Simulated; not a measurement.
# CrAu4: unfolded bands

Aim: the bands of CrAu4 unfolded onto the small cell's zone, to see what the superstructure does to them. Spin–orbit coupling is left out of the bands unless a step names it.

Method: DFT, r2SCAN, plane-wave PAW, default files, scalar-relativistic, in the first sound run; inputs show where later runs differ.

### 1. Set-up

Symmetry: I4/m, No. 87, tetragonal system. The conventional cell has a = 6.486 Å, b = 6.486 Å, c = 4.076 Å, α = 90.00°, β = 90.00°, γ = 90.00°. Nearest to Au lie 9 Au at 2.86 to 2.95 Å and 3 Cr at 2.88 to 2.90 Å. Nearest to Cr lie 12 Au at 2.88 to 2.90 Å. Farther neighbours are not listed.

### 2. Effective bands

The supercell folds the bands of 5 small cells together. Projecting each state on the small cell's wave vectors undoes that and gives the initial-state part of what angle-resolved photoemission maps, without matrix elements.

input.yaml

```yaml
crystal:
  lattice:
    - [-3.2432046951, 3.2432046951, 2.03815844]
    - [3.2432046951, -3.2432046951, 2.03815844]
    - [3.2432046951, 3.2432046951, -2.03815844]
  atoms:
    - { symbol: Au, position: [0.2031955, 0.60242946, 0.80562496] }
    - { symbol: Au, position: [0.7968045, 0.39757054, 0.19437504] }
    - { symbol: Au, position: [0.60242946, 0.7968045, 0.39923396] }
    - { symbol: Au, position: [0.39757054, 0.2031955, 0.60076604] }
    - { symbol: Cr, position: [0.0, 0.0, 0.0], spin: 3.0 }
magnetization:
  spin_polarized: true
kpoints:
  mp_grid: { grid: [10, 10, 10] }
  band_path:
    path:
      - [[0.0, 0.0, 0.0], [-0.5, 0.5, 0.0], [-0.5, 0.5, 0.5], [0.0, 0.0, 0.0], [-0.348734, -0.348734, 0.348734]]
      - [[-0.651266, 0.348734, 0.651266], [-0.5, 0.5, 0.5]]
      - [[-0.5, 0.5, 0.0], [-0.75, 0.25, 0.25], [-0.5, 0.0, 0.5], [0.0, 0.0, 0.0]]
    npoints: 6
scf:
  occupations: { method: fermi_dirac, width: 0.05 }
  n_extra_bands: 10
hamiltonian:
  xc: r2scan
  pseudopotentials: { kind: paw }
output:
  forces: true
  stress: true
  dos:
    projected: true
    de: 0.05
    e_range: [-30, 12]
    nscf_kmesh: { grid: [14, 14, 14] }
  fatbands: true
  eigenstates:
    kpoints:
      - [0.0, 0.0, 0.0]
      - [0.08351017, -0.08351017, 0.04175508]
      - [0.16702033, -0.16702033, 0.08351017]
      - [0.2505305, -0.2505305, 0.12526525]
      - [0.33404067, -0.33404067, 0.16702033]
      - [0.41755083, -0.41755083, 0.20877542]
      # [... 46 more points ...]
      - [-0.081388, 0.081388, -0.331919]
      - [-0.039633, 0.039633, -0.415429]
    e_range: [-9.0, 4.0]
    unfold: { supercell_matrix: [[2, -1, 0], [-1, 2, -1], [-1, 0, 2]] }
```

Started as:

```
$ dft run input.yaml --threads 4 --pin off --max-ram 10240MiB --backend cpu --events-out ev --progress --plain --runs-dir out
```

Numbers of over 12 decimals in the logs are rounded to 6 here.

The program printed:

```text
Warning: the band count 55 (scf.n_extra_bands) hosts the net moment |M| = 3.0000 μB (N_el = 90) but caps the reachable moment at 2·n_bands − N_el = 20.0000 μB, below the 56 bands that the automatic rule leaves for it — a moment growing past the seed, or the majority channel's smearing tail, pins there with fewer empty majority states than that count leaves; raise or omit scf.n_extra_bands unless the cap is intended
scf.n_extra_bands = 10 over 45 filled bands (N_el = 90.0): the run solves 55 bands
Engine: dft, x86_64-unknown-linux-gnu
Pseudopotentials: kind: paw
Pseudopotential: Au, paw, valence charge 19, recommended cutoff 500 eV (meta_gga), Au.paw
Pseudopotential: Cr, paw, valence charge 14, recommended cutoff 500 eV (meta_gga), Cr.paw
Functional definition: r2SCAN
  parameter k0 = 0.174
  parameter k1 = 0.065
  parameter a1 = 4.9479
  exchange = r2scan_x(k0 = k0, k1 = k1, a1 = a1)
  correlation = r2scan_c
Crystal: 5 atoms, lattice volume = 85.752 Å³
Basis set: ecut = 500 eV, 2147 PW (Γ), exchange–correlation on 160×160×160 points (64 copies of the dense FFT grid, shifted against one another)
Bands: 55, of which v1, the nominal top of the filled ones, is band 45 counted from 1 (44 counted from 0)
Symmetry: 8 space group operations
Space group: I4/m (ITA 87), of the structure as read, at distance tolerance 4.4e-5 Å
Magnetic group: BNS 87.75 (UNI 735), of the structure as read, at distance tolerance 4.4e-5 Å
k-points: 144 of 1000
Non-local potential: Au, projectors of the file, l = 0: 3, l = 1: 2, l = 2: 2, l = 3: 1
Non-local potential: Cr, projectors of the file, l = 0: 3, l = 1: 2, l = 2: 3, l = 3: 1
PAW form: soft (Blöchl's): semilocal exchange-correlation on the pseudo side does not see the compensation charge
PAW frozen core: Au, regenerated for the run's functional (the file was generated under x = pbe(κ = 0.804, μ = 0.219515), c = pbe(β = 0.066725))
PAW frozen core: Cr, regenerated for the run's functional (the file was generated under x = pbe(κ = 0.804, μ = 0.219515), c = pbe(β = 0.066725))
PAW one-centre angular grid: Au, 590 points (default); XC on 160 Gauss nodes
PAW one-centre angular grid: Cr, 590 points (default); XC on 160 Gauss nodes
Initial density: superposition of atomic densities (chi_scale 0.1, normalization cell, long waves kept (reshape's long-wave potential 0.00 eV rms))
Starting moments: Σ|m| = 3 μB on 1 of 5 sites
Initial wavefunctions: pseudopotential atomic-orbital guess
Functional: x = r2scan, c = r2scan; τ floored in thin density (d = 2e-4 eV/Å³)
SCF iter   1: F=—  HF=-56039.659944 eV  |F-HF|=—  |Δ(HF+E_count)|=         —  Δρ=8.03e-2 (↑8.03e-2 ↓5.37e-2)  dr2=2.03e1  dr2_τ=1.59e-1  dr2_m=9.21e-1  M=3.576 μB ∫|m|=3.771 μB  β_m=1.00  ethr=3.10e-3  ⟨swp⟩=5.3  Hψ=48840  notcnv=0  defer=118
Mixer restart at iter 1: flushing history
preconditioner: auto → Kerker (q_TF=auto, 2.750 Å⁻¹)  [metal: Δε(μ)=0.001 eV  Ē_g=8.148 eV  σ=0.050 eV  W_gap=0.01  n_scr=36 (ndim 8)  ℏωp=28.4 eV  f_vac=0.000  D(μ)=2.10/eV (n_scr^D=16)]
spin=Collinear: Kerker preconditioning applied to the charge; magnetization (m = ρ↑ − ρ↓) channel mixes plain (no charge-response kernel on spin).
SCF iter   2: F=—  HF=-56037.284118 eV  |F-HF|=—  |Δ(HF+E_count)|=    2.38e0  Δρ=3.27e-2 (↑3.27e-2 ↓3.04e-2)  dr2=6.67e0  dr2_τ=3.09e-2  dr2_m=1.51e-2  M=3.713 μB ∫|m|=4.045 μB  β_m=1.00  ethr=3.10e-3  ⟨swp⟩=2.1  Hψ=29348  notcnv=0  defer=750  κ⁻¹=1.0e0(r=1)
SCF iter   3: F=—  HF=-56036.571587 eV  |F-HF|=—  |Δ(HF+E_count)|=   7.13e-1  Δρ=1.29e-2 (↑1.29e-2 ↓1.04e-2)  dr2=8.05e-1  dr2_τ=4.52e-3  dr2_m=3.14e-3  M=3.900 μB ∫|m|=4.251 μB  β_m=1.00  ethr=3.10e-3  ⟨swp⟩=2.3  Hψ=25124  notcnv=0  defer=769  κ⁻¹=4.8e-2(r=2)
SCF iter   4: F=—  HF=-56036.783484 eV  |F-HF|=—  |Δ(HF+E_count)|=   2.12e-1  Δρ=9.30e-3 (↑7.23e-3 ↓9.30e-3)  dr2=2.17e-1  dr2_τ=3.64e-3  dr2_m=3.10e-3  M=4.015 μB ∫|m|=4.300 μB  β_m=1.00  ethr=8.94e-4  ⟨swp⟩=2.1  Hψ=26327  notcnv=0  defer=827  κ⁻¹=5.1e-3(r=3)
SCF iter   5: F=—  HF=-56037.025164 eV  |F-HF|=—  |Δ(HF+E_count)|=         —  Δρ=3.23e-3 (↑3.00e-3 ↓3.23e-3)  dr2=3.57e-2  dr2_τ=4.28e-4  dr2_m=4.83e-4  M=4.098 μB ∫|m|=4.338 μB  β_m=1.00  ethr=2.41e-4  ⟨swp⟩=2.0  Hψ=28075  notcnv=0  defer=844
Mixer restart at iter 5: flushing history
SCF iter   6: F=—  HF=-56037.032607 eV  |F-HF|=—  |Δ(HF+E_count)|=   7.44e-3  Δρ=2.86e-3 (↑2.86e-3 ↓2.39e-3)  dr2=2.58e-2  dr2_τ=2.59e-4  dr2_m=2.11e-4  M=4.077 μB ∫|m|=4.326 μB  β_m=1.00  ethr=3.97e-5  ⟨swp⟩=1.5  Hψ=16830  notcnv=0  defer=841  κ⁻¹=1.0e0(r=1)
SCF iter   7: F=—  HF=-56037.044519 eV  |F-HF|=—  |Δ(HF+E_count)|=   1.19e-2  Δρ=2.08e-3 (↑2.08e-3 ↓1.90e-3)  dr2=1.57e-2  dr2_τ=1.11e-4  dr2_m=2.51e-5  M=4.054 μB ∫|m|=4.307 μB  β_m=1.00  ethr=2.86e-5  ⟨swp⟩=1.0  Hψ=15840  notcnv=0  defer=843  κ⁻¹=2.0e-1(r=2)
SCF iter   8: F=—  HF=-56037.051583 eV  |F-HF|=—  |Δ(HF+E_count)|=   7.06e-3  Δρ=1.21e-3 (↑7.57e-4 ↓1.21e-3)  dr2=3.43e-3  dr2_τ=2.14e-5  dr2_m=2.28e-4  M=4.043 μB ∫|m|=4.296 μB  β_m=1.00  ethr=1.74e-5  ⟨swp⟩=2.0  Hψ=27778  notcnv=0  defer=843  κ⁻¹=5.8e-2(r=3)
SCF iter   9: F=—  HF=-56037.051946 eV  |F-HF|=—  |Δ(HF+E_count)|=   3.64e-4  Δρ=5.61e-4 (↑5.43e-4 ↓5.61e-4)  dr2=8.62e-4  dr2_τ=1.58e-5  dr2_m=4.86e-7  M=4.044 μB ∫|m|=4.296 μB  β_m=1.00  ethr=3.81e-6  ⟨swp⟩=2.1  Hψ=27629  notcnv=0  defer=832  κ⁻¹=2.6e-3(r=4)
SCF iter  10: F=—  HF=-56037.052546 eV  |F-HF|=—  |Δ(HF+E_count)|=   6.00e-4  Δρ=6.80e-4 (↑6.80e-4 ↓1.42e-4)  dr2=4.93e-4  dr2_τ=8.12e-6  dr2_m=8.45e-5  M=4.050 μB ∫|m|=4.301 μB  β_m=1.00  ethr=9.58e-7  ⟨swp⟩=2.0  Hψ=28993  notcnv=0  defer=834  κ⁻¹=5.5e-4(r=5)
SCF iter  11: F=—  HF=-56037.052723 eV  |F-HF|=—  |Δ(HF+E_count)|=   1.77e-4  Δρ=3.09e-4 (↑3.09e-4 ↓1.13e-4)  dr2=1.41e-4  dr2_τ=1.94e-6  dr2_m=1.63e-5  M=4.048 μB ∫|m|=4.300 μB  β_m=1.00  ethr=5.48e-7  ⟨swp⟩=1.5  Hψ=16762  notcnv=0  defer=834  κ⁻¹=2.3e-4(r=6)
SCF iter  12: F=—  HF=-56037.052761 eV  |F-HF|=—  |Δ(HF+E_count)|=   3.73e-5  Δρ=2.09e-4 (↑2.09e-4 ↓7.78e-5)  dr2=7.04e-5  dr2_τ=7.97e-7  dr2_m=9.05e-6  M=4.050 μB ∫|m|=4.301 μB  β_m=1.00  ethr=1.56e-7  ⟨swp⟩=2.0  Hψ=18977  notcnv=0  defer=834  κ⁻¹=7.0e-5(r=7)
SCF iter  13: F=—  HF=-56037.052756 eV  |F-HF|=—  |Δ(HF+E_count)|=   4.52e-6  Δρ=1.36e-4 (↑1.36e-4 ↓4.97e-5)  dr2=1.90e-5  dr2_τ=3.64e-7  dr2_m=2.07e-6  M=4.049 μB ∫|m|=4.300 μB  β_m=1.00  ethr=7.82e-8  ⟨swp⟩=2.0  Hψ=27638  notcnv=0  defer=834  κ⁻¹=5.2e-5(r=8)
SCF iter  14: F=—  HF=-56037.052771 eV  |F-HF|=—  |Δ(HF+E_count)|=   1.51e-5  Δρ=4.82e-5 (↑4.82e-5 ↓1.92e-5)  dr2=2.83e-6  dr2_τ=5.20e-8  dr2_m=2.62e-7  M=4.049 μB ∫|m|=4.300 μB  β_m=1.00  ethr=2.11e-8  ⟨swp⟩=2.2  Hψ=25844  notcnv=0  defer=834  κ⁻¹=3.2e-5(r=8)
SCF iter  15: F=—  HF=-56037.052773 eV  |F-HF|=—  |Δ(HF+E_count)|=   1.43e-6  Δρ=4.03e-5 (↑4.03e-5 ↓1.26e-5)  dr2=2.17e-6  dr2_τ=2.64e-8  dr2_m=2.73e-7  M=4.048 μB ∫|m|=4.300 μB  β_m=1.00  ethr=3.15e-9  ⟨swp⟩=1.2  Hψ=15887  notcnv=0  defer=834  κ⁻¹=4.2e-6(r=8)
SCF iter  16: F=—  HF=-56037.052772 eV  |F-HF|=—  |Δ(HF+E_count)|=   1.42e-7  Δρ=1.17e-5 (↑1.17e-5 ↓4.29e-6)  dr2=2.56e-7  dr2_τ=1.83e-9  dr2_m=2.47e-8  M=4.049 μB ∫|m|=4.300 μB  β_m=1.00  ethr=2.41e-9  ⟨swp⟩=2.0  Hψ=22558  notcnv=0  defer=834  κ⁻¹=4.5e-6(r=8)
SCF iter  17: F=-56037.052772 eV  HF=-56037.052772 eV  |F-HF|=4.72e-8  |Δ(HF+E_count)|=   2.86e-8  Δρ=2.59e-6 (↑2.59e-6 ↓2.17e-6)  dr2=1.52e-8  dr2_τ=1.95e-10  dr2_m=2.94e-10  M=4.049 μB ∫|m|=4.300 μB  ethr=1.11e-10  ⟨swp⟩=8.6  Hψ=71338  notcnv=0
SCF 1 converged in 17 iterations: F = -56037.052772 eV  dr2 = 1.52e-8
  greatest PAW one-centre occupation: 1.003 electrons in one spin orbital (limit 2), on the Au atom at site 3 (counted from 0), in its partial waves of l = 0
this state was not tested for a lower state beside it, because the mixer in use, unlike msr1, does not test its closes by its own steps (another_mixer; see scf.mixing.algorithm and scf.lower_state_search)
NSCF: frozen V_eff on 51 k-points
NSCF: frozen V_eff on 376 k-points
[...]
SCF converged after 17 iterations
Magnetization: 4.0487 μB (47.0243 up, 42.9757 down)
Absolute magnetization: 4.3159 μB (∫|ρ↑−ρ↓|, with the PAW one-centre terms)
Spin contamination: 0.2793 ħ² per cell (⟨S²⟩ above its minimum at these occupations)
Per-site moments (μB) at R_I (Å): [(0.010691, 1.180335), (0.010691, 1.180335), (0.010691, 1.180335), (0.010691, 1.180335), (3.796702, 1.188537)]
Free energy (F): -56037.052772 eV
Harris-Foulkes:  -56037.052772 eV  (|F-HF|=4.72e-8)
Internal energy: -56037.036829 eV  (E = F + TS)
E sigma→0 (E₀):  -56037.044801 eV
Entropy (-TS):   -0.015943 eV (-3.189 meV/atom)
Fermi energy:    18.746639 eV
--- Per-component energies (eV) ---
  E_band       = -1195.804138
  E_kinetic    = 2763.677326
  E_local      = -8542.421694  (includes V_loc(G=0)·N_el)
  E_nonlocal   = 387.151537
  E_hartree    = 3640.615329
  E_xc         = -1008.840191
  E_vxc        = -1426.513182  (∫ρ·V_xc dr)
  E_paw        = -40132.472456  (= ΣΔE_a)
  E_vpaw       = -1756.090434  (= ΣTr[D̂ρ^β])
  E_aug_tail   = 0.003090  (compensation charges beyond the density's cutoff)
  E_vtau       = 97.160476  (kinetic-family band-sum trace: ∫τ·v_τ [+ j·A + Jᵃ·Aᵃ] dr)
  E_ewald      = -13143.772147
  E_core_change = -0.977622  (= ΣΔE_core)
  E_smearing   = -0.015943  (= −TS)
  E_closure    = -0.000000  (closes the sum)
  Σ components = -56037.052772   (vs F -56037.052772, Δ=0.00e0)
--- Forces (eV/Å), atoms counted from 1 ---
  atom   1  Au    -0.01340102    -0.01668802     0.00000000
  atom   2  Au     0.01340102     0.01668802    -0.00000000
  atom   3  Au     0.01668802    -0.01340102    -0.00000000
  atom   4  Au    -0.01668802     0.01340102     0.00000000
  atom   5  Cr    -0.00000000    -0.00000000     0.00000000
  max |Σ_I F_I| component: 6.94e-18 eV/Å
--- Stress (GPa, compression-positive) ---
       -0.242611      -0.000001       0.000000
        0.000001      -0.242611       0.000000
        0.000000       0.000000      -0.123976
  P = ⅓ Tr σ = -0.2031 GPa (-2.031 kbar)
--- Band table (eV; the first three rows and the last of 288) ---
  k-point 0 ↑: bands = [... 41 lower, 16.4784, 17.4522, 17.7344, 18.1769, 18.1769, 20.7309, 20.7309, 20.9210, ... 6 higher]
  k-point 1 ↑: bands = [... 41 lower, 16.4611, 17.4405, 17.7291, 18.1683, 18.2104, 19.7336, 20.7167, 21.2407, ... 6 higher]
  k-point 2 ↑: bands = [... 41 lower, 16.4330, 17.4147, 17.7273, 18.1401, 18.2808, 18.8315, 20.6428, 21.3027, ... 6 higher]
  k-point 143 ↓: bands = [... 41 lower, 16.9224, 16.9515, 16.9515, 20.2583, 22.3136, 22.3136, 22.3619, 22.3632, ... 6 higher]
```

Wall time 93 s (4 threads of Intel Xeon Platinum 8488C (Sapphire Rapids), shared host); peak memory 2.3 GiB; 6 min of CPU time.

Reading the cycles: dr2 is the Hartree energy of the density residual (eV), the measure of convergence; HF is the Harris–Foulkes estimate of the energy, which meets the free energy F at convergence.

This step gave:

```
free energy                                    : -56037.0528 eV
energy at zero smearing                        : -56037.0448 eV
smearing term TS                               : 0.01594 eV
Fermi energy                                   : 18.75 eV
magnetization                                  : 4.049 μB
absolute magnetization                         : 4.316 μB
site moments                                   : 0.01069, 0.01069, 0.01069, 0.01069, 3.797 μB
symmetry operations                            : 8
pressure                                       : -0.2031 GPa
zero of energy                                 : Fermi level
share of occupied states in no projected shell : 0.0149 of the occupied states in the window
DOS at the Fermi level                         : 1.973 states/eV/cell
```

A(k,E), total, spin up over k along the path and E. Zero: Fermi level.

Ten even steps from '_' (0.00 eV⁻¹) to '@' (2.33 eV⁻¹), each cell a mean:
```
________________......______________________..--::______::__
______________::____..__________________________--______..__
______________..____..__________________________________::__
____________..--____....______________________::__________--
____________--________..______________________::__________--
____________::________::______________________..____________
____..__..--....__..__..--________________..--..____........
....::::--**##++::::::::::--::......::::--**##----------++##
::::....::==--++==::......::..::::::::::..----........::----
______..----____..______..____________..::::....____________
....__..----::::::----....::........__..--++::::::::::::--::
..::--==##==----::::::::..::==::..::::--::::--::......::==--
##**##@@++::..::==------==--==**######****::..--======--::::
****##==..______------==++##********++==--::::==::::::--..__
--**++..________..::--++****##++--==**@@%%++======....::____
++--..::..________..****::--==++++++++--::--======****..____
------::..______::++--====::....----............==##**--____
____..--**==..--**++==--==......______________..==::--##++..
______::++##@@%%--..____::::____________....::==..____..**@@
______::__....____________::__________..++==--____________..
____::..__________________::::________--____________________
____--______________________--______::..____________________
```
Columns: k along the path (Å⁻¹) from 0 to 6.89 (not evenly spaced); rows upwards: E (eV) from -8.69 to 3.48.

A(k,E), total, spin dn over k along the path and E. Zero: Fermi level.

Values in eV⁻¹, 12 rows by 16 columns, each cell a mean:
```
0.50 0.32 0.29 0.48 0.71 0.61 0.44 0.33 0.52 0.46 0.33 0.47 0.56 0.44 0.85 0.63
0.10 0.13 0.11 0.58 0.20 0.29 0.17 0.13 0.07 0.11 0.12 0.22 0.34 0.37 0.11 0.65
0.04 0.04 0.10 0.62 0.31 0.11 0.05 0.05 0.07 0.08 0.11 0.07 0.23 0.11 0.05 0.42
0.04 0.04 0.14 0.14 0.07 0.14 0.08 0.06 0.03 0.02 0.06 0.26 0.44 0.05 0.07 0.05
0.13 0.06 0.21 0.07 0.05 0.03 0.25 0.03 0.11 0.12 0.08 0.41 0.13 0.03 0.05 0.04
0.09 0.16 0.72 0.63 0.41 0.42 0.36 0.29 0.11 0.08 0.17 0.72 0.37 0.37 0.50 0.59
1.05 1.31 1.46 0.99 0.98 0.60 0.61 0.79 1.02 1.10 1.24 0.87 0.73 0.78 0.71 0.99
1.09 1.21 0.29 0.13 0.54 0.88 1.39 1.56 1.13 1.06 1.29 0.72 0.85 0.56 0.57 0.21
1.33 0.66 0.26 0.12 0.25 1.09 1.04 0.89 1.28 1.30 0.84 0.86 0.91 1.34 0.77 0.13
0.20 0.57 1.07 1.02 1.31 0.89 0.80 0.42 0.23 0.22 0.28 0.19 0.51 0.80 1.20 1.14
0.03 0.32 0.53 0.63 0.21 0.07 0.15 0.28 0.03 0.03 0.44 0.77 0.48 0.07 0.06 0.50
0.04 0.45 0.04 0.04 0.03 0.02 0.04 0.52 0.04 0.11 0.42 0.03 0.02 0.02 0.02 0.03
```
Columns: k along the path (Å⁻¹) from 0 to 6.89 (not evenly spaced); rows upwards: E (eV) from -8.69 to 3.48.

The electronic bands at the labelled points (eV, zero at the Fermi level; # counts the bands kept):

```tsv
point	up #27	up #28	up #29	up #30	down #22	down #23	down #24	down #25
Γ	2.00	2.00	2.19	3.07	-1.08	1.74	2.15	2.15
halfway	-0.21	1.82	2.63	5.40	-1.82	0.80	2.10	2.80
X	-0.35	1.19	3.52	3.92	-2.30	1.42	1.98	2.43
halfway	-0.39	-0.01	1.15	3.10	-2.29	-0.88	0.35	2.08
M	-0.41	-0.35	-0.16	1.30	-1.81	-1.78	-1.78	1.52
halfway	-0.43	0.28	2.88	4.24	-2.17	-1.03	1.85	2.52
Γ	2.00	2.00	2.19	3.07	-1.08	1.74	2.15	2.15
halfway	2.31	2.31	2.39	2.71	0.61	0.61	0.73	1.93
Z	-0.43	-0.08	-0.08	0.03	-1.63	-1.43	-1.43	0.05
jump to Z0	-0.43	-0.08	-0.08	0.03	-1.63	-1.43	-1.43	0.05
halfway	-0.40	-0.40	-0.16	-0.05	-1.73	-1.73	-1.42	0.20
M	-0.41	-0.35	-0.16	1.30	-1.81	-1.78	-1.78	1.52
jump to X	-0.35	1.19	3.52	3.92	-2.30	1.42	1.98	2.43
halfway	-0.50	2.09	2.24	3.31	-2.31	0.11	1.35	2.69
P	-0.28	-0.22	-0.22	5.34	-1.91	-1.74	-1.14	3.00
halfway	-0.38	-0.25	0.57	3.73	-1.80	-1.41	-0.46	2.33
N	-0.60	-0.28	1.67	2.18	-1.76	-0.56	-0.19	1.80
halfway	1.18	1.34	2.35	3.58	-0.42	0.32	1.45	2.08
Γ	2.00	2.00	2.19	3.07	-1.08	1.74	2.15	2.15
```

Of the projections kept (Au s, Au d, Cr s, Cr d, not projected), the largest for each band there; the rest of the weight can lie on other orbitals:

```tsv
point	up #27	up #28	up #29	up #30	down #22	down #23	down #24	down #25
Γ	Au s 0.66	Au s 0.66	Au s 0.57	Cr s 0.42	Au s 0.45	Cr d 0.57	Au s 0.69	Au s 0.69
X	Cr d 0.84	not projected 1.00	Au s 0.79	Au s 0.52	Au d 1.00	not projected 1.00	Cr d 0.62	Cr d 0.75
M	Cr d 0.82	Cr d 0.68	Cr d 0.75	not projected 1.00	Au d 0.41	Au d 0.72	Au d 0.72	not projected 1.00
Γ	Au s 0.66	Au s 0.66	Au s 0.57	Cr s 0.42	Au s 0.45	Cr d 0.57	Au s 0.69	Au s 0.69
Z	Cr s 0.54	Cr d 0.58	Cr d 0.58	Cr d 0.56	Au d 0.61	Au d 0.53	Au d 0.53	Cr s 0.58
Z0	Cr s 0.54	Cr d 0.58	Cr d 0.58	Cr d 0.56	Au d 0.61	Au d 0.53	Au d 0.53	Cr s 0.58
```

[end of part 1 of 2]

[Logs are printed without paths, hosts, clocks, repeated set-up lines and the standing remarks that a program may print on its own settings, such as how far it seeks lower states.]

[Hosts, paths, dates, database ids (printed as entryN), source tags and the programs' standing remarks are cut or masked in the printed files.]

[Maps of the electrostatic potential energy from the program leave out the sawtooth potential of an applied field or a dipole correction, so their vacuum need not be flat; work functions include it.]
